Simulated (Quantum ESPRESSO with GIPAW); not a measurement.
# CdF2: NMR parameters from first principles

Aim: the magnetic shielding of every site in CdF2.

Solid-state NMR of this phase has given these values. 19F isotropic shift -190.7 ppm, in “NMR parameters in alkali, alkaline earth and rare earth fluorides from first principle calculations” (2011; arXiv:1105.1645), quoting earlier work. Shifts are on the scales named with the reference lines below.

Method: DFT, PBE, plane-wave PAW (pslibrary 1.0.0 recipes), scalar-relativistic, GIPAW; a patched development version of the program, in Quantum ESPRESSO with GIPAW 8.0dev (patched build).

## Step 1: Set-up

Symmetry: Fm-3m, No. 225, cubic system. Conventional cell: a = 5.388 Å, b = 5.388 Å, c = 5.388 Å, α = 90.00°, β = 90.00°, γ = 90.00°. Nearest to Cd lie 8 F at 2.33 Å. Nearest to F lie 4 Cd at 2.33 Å. Farther neighbours and most contacts between anions are not listed.

The cell is an entry of the Crystallography Open Database.

## Step 2: The SCF step

GIPAW is a response on top of the ground state, so the wavefunctions come first. Their errors pass straight into the induced current, hence the tight threshold. No empty states are asked for: the response is solved without them. The mesh has a spacing of 0.41 Å⁻¹ at most. The PAW files were made with ld1.x from the pslibrary 1.0.0 recipes, with GIPAW reconstruction switched on.

The input, scf.in:

```
&control
  calculation = 'scf'
  prefix = 'x'
  outdir = './tmp/'
  pseudo_dir = './'
/
&system
  ibrav = 0
  nat = 3
  ntyp = 2
  ecutwfc = 55
  ecutrho = 640
  nbnd = 13
/
&electrons
  conv_thr = 1.0d-10
  mixing_beta = 0.7
  electron_maxstep = 100
/
ATOMIC_SPECIES
  Cd 112.414 Cd.pbe-n-kjpaw_psl.1.0.0-gipaw.UPF
  F 18.998 F.pbe-n-kjpaw_psl.1.0.0-gipaw.UPF
CELL_PARAMETERS angstrom
  0.00000000 2.69400000 2.69400000
  2.69400000 0.00000000 2.69400000
  2.69400000 2.69400000 0.00000000
ATOMIC_POSITIONS crystal
  Cd 0.00000000 0.00000000 0.00000000
  F 0.75000000 0.75000000 0.75000000
  F 0.25000000 0.25000000 0.25000000
K_POINTS automatic
  5 5 5 0 0 0
```

Run with:

```sh
> mpirun -np 2 pw.x -nk 2 -in scf.in > scf.out
```

Log:

```text
[...]
as large as its charge; the limit is 4.5
     Functions over the limit replaced by smooth ones with the moment of the charge, as mend_augmentation asks: 1
     This moves results (see INPUT_PW). Waves and levels in the save fit builds from 8.0dev_s219 on
     using ibrav=0 with symmetry is DISCOURAGED, use correct ibrav instead

     bravais-lattice index     =            0
     lattice parameter (alat)  =       7.1997  a.u.
     unit-cell volume          =     263.8878 (a.u.)^3
     number of atoms/cell      =            3
     number of atomic types    =            2
     number of electrons       =        26.00
     number of Kohn-Sham states=           13
     kinetic-energy cutoff     =      55.0000  Ry
     charge density cutoff     =     640.0000  Ry
     scf convergence threshold =      1.0E-10
     mixing beta               =       0.7000
     number of iterations used =            8  plain     mixing
     Exchange-correlation= SLA-PW-PBX-PBC
                           (   1   4   3   4   0   0   0)
[...]
Cd               12.00   112.41400     Cd( 1.00)
     F                 7.00    18.99800     F ( 1.00)

     48 Sym. Ops., with inversion, found
[...]
number of k points=    10
[...]
Dense  grid:    72017 G-vectors     FFT dimensions: (  60,  60,  60)

     Smooth grid:    14361 G-vectors     FFT dimensions: (  36,  36,  36)

     Initial potential from superposition of free atoms

     starting charge      25.9951, renormalised to      26.0000
     Starting wfcs are   17 randomized atomic wfcs

     Self-consistent Calculation

     iteration #  1     ecut=    55.00 Ry     beta= 0.70
     Davidson diagonalization with overlap
     ethr =  1.00E-02,  avg # of iterations =  1.3

     total energy              =    -500.54448215 Ry
     estimated scf accuracy    <       0.32203786 Ry

     iteration #  2     ecut=    55.00 Ry     beta= 0.70
     Davidson diagonalization with overlap
     ethr =  1.24E-03,  avg # of iterations =  3.3

     total energy              =    -500.65520091 Ry
     estimated scf accuracy    <       0.24494994 Ry

     iteration #  3     ecut=    55.00 Ry     beta= 0.70
     Davidson diagonalization with overlap
     ethr =  9.42E-04,  avg # of iterations =  2.2

     total energy              =    -500.69025952 Ry
     estimated scf accuracy    <       0.00853894 Ry

[...]
total energy              =    -500.70080115 Ry
[...]
iteration # 13     ecut=    55.00 Ry     beta= 0.70
     Davidson diagonalization with overlap
     ethr =  9.35E-13,  avg # of iterations =  6.1

     total energy              =    -500.70080115 Ry
     estimated scf accuracy    <          2.2E-10 Ry

     iteration # 14     ecut=    55.00 Ry     beta= 0.70
     Davidson diagonalization with overlap
     ethr =  8.65E-13,  avg # of iterations =  2.0

     End of self-consistent calculation
     [one-electron energies left out]

!    total energy              =    -500.70080115 Ry
     total all-electron energy =    -11589.075710 Ry
     estimated scf accuracy    <          7.7E-11 Ry

     The total energy is the sum of the following terms:
     one-electron contribution =     -56.74697164 Ry
     hartree contribution      =      52.19680695 Ry
     xc contribution           =     -42.22320925 Ry
     ewald contribution        =    -145.92453765 Ry
     one-center paw contrib.   =    -308.00288955 Ry

     convergence has been achieved in  14 iterations
[...]
JOB DONE.
```

It took 11 s on 2 MPI ranks of Arm Neoverse V2, shared host; peak memory 0.39 GiB; 22 s of CPU time.

It converged in 14 cycles to an estimated accuracy of 8e-11 Ry, on 10 irreducible k-points.

## Step 3: GIPAW: job nmr

The job finds the current that a weak uniform field induces (applied as a long wave, q_gipaw) and the field that this current makes at each nucleus. On atoms with p or d valence electrons much of the paramagnetic part arises close to the nucleus, where the PAW partial waves rebuild the true states. pawproj makes the reconstruction use the PAW data sets' own projectors.

The input, nmr.in:

```
&inputgipaw
  job = 'nmr'
  prefix = 'x'
  tmp_dir = './tmp/'
  restart_mode = 'from_scratch'
  verbosity = 'low'
  q_gipaw = 0.01
  spline_ps = .true.
  conv_threshold = 1.0d-14
  use_nmr_macroscopic_shape = .true.
  pawproj(1) = .true.
  pawproj(2) = .true.
/
```

Run with:

```sh
> mpirun -np 2 gipaw.x -nk 2 -in nmr.in > nmr.out
```

Log:

```text
[banner, memory and clock lines left out]
[a note of our patched build left out]

     Parallelizing q-star over 1 images

     IMPORTANT: XC functional enforced from input :
     Exchange-correlation= PBE
                           (   1   4   3   4   0   0   0)
     Any further DFT definition will be discarded
     Please, verify this is what you really want

     In Cd.pbe-n-kjpaw_psl.1.0.0-gipaw.UPF the largest augmentation function (projectors 1 and 4, L = 1) is 10.7 times
     as large as its charge; the limit is 4.5
     Functions over the limit replaced by smooth ones with the moment of the charge, as in the saved run: 1
[...]
alpha_pv=     41.4618 eV

     spline_ps is .false., expect some extrapolation errors

     q-space interpolation up to    66.00 Rydberg

     GIPAW job: nmr
     NMR macroscopic correction: yes
             0.6667          0.0000          0.0000
             0.0000          0.6667          0.0000
             0.0000          0.0000          0.6667
[...]
Computing the magnetic susceptibility     isolve=0    ethr=  0.1000E-13
     Starting from scratch
     k-point #    1 of     5      pool #  1    cpu time:       1.7
[...]
End of magnetic susceptibility calculation

     f-sum rule (1st term):
           -20.4084          0.0000          0.0000
             0.0000        -20.4084          0.0000
             0.0000          0.0000        -20.4084

     f-sum rule (2nd term):
            -0.7699         -0.0000         -0.0000
             0.0000         -0.7699          0.0000
            -0.0000          0.0000         -0.7699

     f-sum rule (should be   -21.1701):
           -21.1783          0.0000          0.0000
             0.0000        -21.1783          0.0000
             0.0000          0.0000        -21.1783

[... susceptibilities left out ...]
     Contributions to the NMR chemical shifts: -------------------------------

     Macroscopic shape contribution in ppm:                   11.26
            11.2628         -0.0000         -0.0000
            -0.0000         11.2628         -0.0000
            -0.0000         -0.0000         11.2628

     Core contribution in ppm:

     Atom  1  Cd  pos: (  0.000000  0.000000  0.000000)  core sigma:        4800.30
     Atom  2  F   pos: (  1.060660  1.060660  1.060660)  core sigma:         306.42
     Atom  3  F   pos: (  0.353553  0.353553  0.353553)  core sigma:         306.42

     Bare contribution in ppm:

     Atom  1  Cd  pos: (  0.000000  0.000000  0.000000)  bare sigma:          73.14
[...]
Atom  2  F   pos: (  1.060660  1.060660  1.060660)  bare sigma:          94.84
[...]
Atom  3  F   pos: (  0.353553  0.353553  0.353553)  bare sigma:          94.84
[...]
Diamagnetic contribution in ppm:

     Atom  1  Cd  pos: (  0.000000  0.000000  0.000000)  dia sigma:          91.39
[...]
Atom  2  F   pos: (  1.060660  1.060660  1.060660)  dia sigma:          42.75
[...]
Atom  3  F   pos: (  0.353553  0.353553  0.353553)  dia sigma:          42.75
[...]
Paramagnetic contribution in ppm:

     Atom  1  Cd  pos: (  0.000000  0.000000  0.000000)  para sigma:        1614.39
[...]
Atom  2  F   pos: (  1.060660  1.060660  1.060660)  para sigma:         237.28
[...]
Atom  3  F   pos: (  0.353553  0.353553  0.353553)  para sigma:         237.28
[...]
Paramagnetic US occ-occ contribution in ppm:

     Atom  1  Cd  pos: (  0.000000  0.000000  0.000000)  para_oo sigma:          -9.15
[...]
Atom  2  F   pos: (  1.060660  1.060660  1.060660)  para_oo sigma:          -5.56
[...]
Atom  3  F   pos: (  0.353553  0.353553  0.353553)  para_oo sigma:          -5.56
[...]
Paramagnetic US L_R Q_R contribution in ppm:

     Atom  1  Cd  pos: (  0.000000  0.000000  0.000000)  para_lq sigma:       -2592.28
[...]
Atom  2  F   pos: (  1.060660  1.060660  1.060660)  para_lq sigma:        -343.62
[...]
Atom  3  F   pos: (  0.353553  0.353553  0.353553)  para_lq sigma:        -343.62
[...]
Total NMR chemical shifts in ppm: ---------------------------------------
     (adopting the Simpson convention for anisotropy and asymmetry)-----------

     Atom  1  Cd  pos: (  0.000000  0.000000  0.000000)  Total sigma:        3989.06
          3989.0572         -0.0000          0.0000
            -0.0000       3989.0572         -0.0000
             0.0000         -0.0000       3989.0572

     Cd      1    anisotropy:      0.00    eta:    0.0000
[...]
Atom  2  F   pos: (  1.060660  1.060660  1.060660)  Total sigma:         343.36
           343.3612         -0.0000          0.0000
            -0.0000        343.3612          0.0000
             0.0000         -0.0000        343.3612

     F       2    anisotropy:      0.00    eta:    0.0000
[...]
Atom  3  F   pos: (  0.353553  0.353553  0.353553)  Total sigma:         343.36
[... its tensor is left out ...]
```

The job ended after 52 s (2 MPI ranks; peak memory 0.34 GiB).

The f-sum rule is met to 0.0082 of 21.2 (0.04 %). Converged shieldings require that this miss be small, but a small miss does not prove them. This build smooths some augmentation functions of the files as it reads them, which, it says, moves results; by how much was not measured here.

From the symmetric part of each tensor, with principal values σ11 ≤ σ22 ≤ σ33: σ_iso is their mean, the span is σ33 − σ11 and the skew 3(σ_iso − σ22)/span. (gipaw.x prints an anisotropy in another convention.)

```tsv
site	atom no.	atoms in cell	σ_iso (ppm)	span (ppm)	skew
Cd	1	1	3978	0	-
F	2	2	332.1	0.0	-
```

The printed totals hold a macroscopic shape term of 11.3 ppm, which is taken off the shieldings here and below (some reference lines add a sphere's term back, as they say). It is the term of a spherical sample, from the valence susceptibility, a rough estimate, since the susceptibility converges slowly and lacks part of the PAW terms. Differences within the crystal don't depend on it, but shieldings of different compounds can't be compared to better than a few ppm without it.

Cd and F sit on cubic site symmetry, where the tensor must be isotropic.

## Step 4: From shieldings to shifts

A shielding is counted from the bare nucleus and a shift from a reference compound, with the opposite sign. A fitted line does better than one reference, as its slope takes up part of the functional's error.

Shifts follow from reference lines fitted to measured solids with this functional and these files. 19F: δ = (115.6 − σ) / 1.183, zero at CFCl3, fitted to 6 measured values, from BaF2, KF, LiF, MgF2, NaF and ZnF2, with a scatter of 6.8 ppm r.m.s. (this compound left out) (CaF2 fall off this line, as semilocal functionals put their cations' empty d or f shells too low, and are left out), on σ without the shape term. Kinds of site that fitted badly were split off after the misses were seen, so the scatter is that of the points kept.

Covalently bonded atoms count as neighbours within 1.18 times the sum of their radii. Otherwise a cation's neighbours lie within 1.2 times its shortest bond (1.3 for large cations, each anion's radius taken off where they differ), and an anion's are the cations that count it.

```tsv
site	atom no.	atoms in cell	surroundings	bonds (Å)	δ_iso (ppm)
Cd	1	1	CdF8	2.333	-
F	2	2	bound to Cd4	2.333	-183.0
```

Simulated spectrum, 19F MAS at 62.5 kHz, 20 T (801.6 MHz), lines broadened by 2 ppm; rigid lattice, with dipolar and J couplings left out: a single narrow line at -183.0 ppm.

## Step 5: What the settings change

Each row names what was changed: another mesh tests the sampling of the zone; GIPAW's default projectors test the reconstruction.

Changes of σ_iso (ppm) against the run above (PBE, cutoffs 55 and 640 Ry, mesh 5×5×5, 2.1 min). Times are CPU times of pw.x and gipaw.x together, on 2 MPI ranks of Arm Neoverse V2, shared host; on a shared host they are rough. A run is marked as doubtful where the f-sum miss passes 0.015 electrons, or that much for each three atoms in larger cells (with Tl, Pb, Hg, Bi or Sn a third of that, or a mesh spacing over 0.26 Å⁻¹), or where the susceptibility is unphysically large.

```tsv
run	CPU time	f-sum miss	Cd	F
mesh 3×3×3 (marked)	64 s	0.071	-25.7	-84.3
GIPAW's own projectors	2.1 min	0.0082	-58.6	-0.4
```

The largest move is -84.3 ppm, on F, from mesh 3×3×3.

## Step 6: Against experiment

```tsv
quantity	site	measured	calculated	difference
19F isotropic shift (ppm)	F	-190.7	-183.0	+7.7
```

## Step 7: What came out

```
19F shift                          : -183.0 ppm
113Cd shielding without shape term : 3978 ppm
```

19F has one site (bound to Cd4), with isotropic shift -183.0 ppm. Verdict on the shifts: 19F good, missed by 7.7 ppm at most, 1.1 times the scatter of its line. A finer mesh and a higher cutoff were not carried through on these files. The scalar-relativistic files are used with non-relativistic response operators, which weighs most on the heavy atoms' own shieldings. This build of gipaw.x prints that it is not audited and that its numbers are no references by themselves. It also reports spline_ps as false although the input sets it; why was not traced. 2 further runs of this session failed or came with warnings and are not shown (1 crashed and 1 ended with a warning from the program).

[Banner, clock, file and message-heading lines were taken out of the pw.x and gipaw.x logs.]

[Logs are printed without paths, hosts, clocks, repeated set-up lines and the standing remarks that a program may print on its own settings, such as how far it seeks lower states.]

[Hosts, paths, dates, database ids (printed as entryN), source tags and the programs' standing remarks are cut or masked in the printed files.]

[Where no reference line passes its bar on scatter, no shift is given, so a measured shift of this compound may stand uncompared.]
